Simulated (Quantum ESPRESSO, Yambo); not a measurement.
# Excitons of SnS2 (Berndtite-2T): kernels and approximations, part 4 of 4

How far does the k mesh set the exciton binding of SnS2 (Berndtite-2T)?

Quantum ESPRESSO 7.5 and Yambo 5.3.0; PBE and many-body steps on it, plane waves. Known limits of the many-body steps: not at the basis limit; no spin-orbit coupling; bindings not settled in the k mesh.

So far. Step 17 (Empty states on the mesh, 12×12×6 mesh, 34 bands): On this mesh the gap is 1.417 eV.

The database entry behind the starting cell differs from later determinations by our own check (c about 0.5 % short), so it need not match the best structure at ambient conditions.

## 19. k mesh (12×12×6)

This step: Bethe-Salpeter equation on PBE with a scissors shift, plane waves, norm-conserving pseudopotentials.

Input file bse15.in:

```
optics
bss
bse
em1s
dipoles
rim_cut
RandQpts= 1000000
RandGvec= 1 RL
Chimod= "HARTREE"
BSKmod= "SEX"
BSEmod= "resonant"
BSSmod= "h"
BSENGexx= 30 Ry
BSENGBlk= 4 Ry
% BSEQptR
 1 | 1 |
%
% BSEBands
 13 | 19 |
%
% BEnRange
 0 | 6 | eV
%
% BDmRange
 0.1 | 0.1 | eV
%
BEnSteps= 121
% BLongDir
 1 | 0 | 0 |
%
% BndsRnXs
 1 | 34 |
%
NGsBlkXs= 4 Ry
% LongDrXs
 1 | 1 | 1 |
%
% KfnQP_E
 0.951 | 1.0 | 1.0 |
%
BSHayTrs= -0.02
```

The run is started by

```console
OMP_NUM_THREADS=1 mpirun -n 4 yambo -F bse15.in -J bse15 -C bse15 > bse15.log
```

What it wrote:

```text
 Yambo, version 5.3.0

 [02] CORE Variables Setup
 =========================

  [... cell, symmetries and grids as in the set-up ...]

  [02.05] Energies & Occupations
  ==============================

  [X] === General ===
  [X] Electronic Temperature                        :  0.000000  0.000000 [eV K]
  [X] Bosonic    Temperature                        :  0.000000  0.000000 [eV K]
  [X] Finite Temperature mode                       : no
  [X] El. density                                   :  0.50524E+24 [cm-3]
[...]
============================

   [08.01.07] Haydock Solver in the optics basis @q1 using the hermitian scheme
   ============================================================================

   Accuracy (requested)      : -0.020000 [o/o]

   [WARNING] [EPS_extend] Possible inaccuracy in the EPS prolungation

   [WARNING] [EPS_extend] Possible inaccuracy in the EPS prolungation

   [WARNING] [EPS_extend] Possible inaccuracy in the EPS prolungation

[...]
[WARNING] [EPS_extend] Possible inaccuracy in the EPS prolungation

   [WARNING] [EPS_extend] Possible inaccuracy in the EPS prolungation
   Iterations                :   93

 [11] Game Over & Game summary
```

This step gave:

| Item | Value |
| --- | --- |
| transitions in the window | 8640 |
| direct gap of the transition levels | 2.914 eV |

The window of bands is narrower than in the first exciton run, so this row is not like for like with it.

The program warns that the window of bands cuts a degenerate level, which breaks the symmetry of states and spectrum.

## 20. The runs together

```
                                   run     mesh  transitions  broadening (eV)  direct gap (eV)  lowest state (eV)  binding (eV)  mesh cell's term (eV)  tallest peak (eV)  height
                              excitons    6×6×4         2880              0.1            2.897              2.551         0.346                  0.253               4.50    40.9
                      levels from G0W0    6×6×4         2880              0.1            2.897              2.555         0.342                  0.253               4.55    33.4
            triplet (no exchange term)    6×6×4         2880              0.1            2.897              2.507         0.390                  0.253                  -       -
                         field along z    6×6×4         2880              0.1            2.897                  -             -                      -               2.95    7.74
                   beyond Tamm-Dancoff    6×6×4         2160              0.1            2.897              2.552         0.345                  0.253               4.50    37.8
                 finite momentum (q 2)    6×6×4         2880              0.1                -              2.453             -                      -               3.45    6.04
                 finite momentum (q 3)    6×6×4         2880              0.1                -              2.465             -                      -               4.15    2.35
RPA with local fields (no direct term)    6×6×4         2880              0.1            2.897                  -             -                      -               5.00    17.9
                        k mesh (9×9×6)    9×9×6         7290              0.1            2.908                  -             -                      -               4.50    26.6
                      k mesh (12×12×6)  12×12×6         8640              0.1            2.914                  -             -                      -               4.50    22.9
```

## 21. Summary of results

* excitons: lowest state 2.551 eV (not settled in the k mesh)
* levels from G0W0: lowest state 2.555 eV (not settled in the k mesh)
* triplet (no exchange term): lowest state 2.507 eV (not settled in the k mesh)
* field along z: tallest peak 3.0 eV
* beyond Tamm-Dancoff: lowest state 2.552 eV (not settled in the k mesh)
* finite momentum (q 2): lowest state 2.453 eV (not settled in the k mesh)
* finite momentum (q 3): lowest state 2.465 eV (not settled in the k mesh)
* RPA with local fields (no direct term): tallest peak 5.0 eV
* k mesh (9×9×6): tallest peak 4.5 eV
* k mesh (12×12×6): tallest peak 4.5 eV

What this shows: On the 6×6×4 mesh the lowest exciton lies at 2.551 eV, 0.346 eV below the direct gap; one cell of the mesh carries a screened Coulomb term of 0.25 eV by a cubic estimate, rough for this lattice, so this binding is not shown settled. That state is dark or weak; the first strong one lies at 2.696 eV. Bindings below are those of the lowest state. Levels from G0W0, against «excitons (6×6×4)»: the lowest state stays within 0.01 eV (keys changed: KfnQP_E, BEnSteps and BEnRange). Triplet (no exchange term), against «excitons (6×6×4)»: the lowest state moves by −0.044 eV (keys changed: BSENGexx, BEnSteps and BEnRange). Triplets are dark. Field along z, against «excitons (6×6×4)»: the tallest peak goes from 4.50 eV to 2.95 eV (keys changed: BSSmod, BLongDir and BSHayTrs). Beyond Tamm-Dancoff, against «excitons (6×6×4)»: the lowest state stays within 0.01 eV (keys changed: BSEBands, BSEmod, BEnSteps, BEnRange and the band window). Finite momentum (q 2), against «excitons (6×6×4)»: the lowest state moves by −0.099 eV (keys changed: BSEQptR, BEnSteps and BEnRange). Finite momentum (q 3), against «excitons (6×6×4)»: the lowest state moves by −0.087 eV (keys changed: BSEQptR, BEnSteps and BEnRange). RPA with local fields (no direct term), against «excitons (6×6×4)»: the tallest peak goes from 4.50 eV to 5.00 eV (keys changed: BSKmod, BSSmod and BSHayTrs). k mesh (9×9×6), against «excitons (6×6×4)»: the tallest peak stays (keys changed: BndsRnXs, NGsBlkXs, BSEBands, BSENGBlk, BSSmod, BEnSteps, BSHayTrs, BEnRange, the mesh and the band window). k mesh (12×12×6), against «k mesh (9×9×6)»: the tallest peak stays (keys changed: BSEBands, the mesh and the band window). A rigid shift treats all transitions alike. In the G0W0 table the openings from the upper filled bands to the empty bands at the same k run from +0.76 to +1.40 eV (median +1.10), where the shift is +0.95 eV, so peaks stand off by such differences. Lines within a few meV of each other can be one level split by numerical noise, or distinct levels. Screening is static and electronic alone, and only transitions inside the band window count. The many-body steps are scalar-relativistic: spin-orbit coupling is not in them.

[Paths, hosts, dates, memory and timing lines, banners, echoed tables and standing remarks are left out of the program output.]

[Logs are printed without paths, hosts, clocks, repeated set-up lines and the standing remarks that a program may print on its own settings, such as how far it seeks lower states.]

[Runs of the session that timed out or met a known fault of the program may be left out.]

[Hosts, paths, dates, database ids (printed as entryN), source tags and the programs' standing remarks are cut or masked in the printed files.]
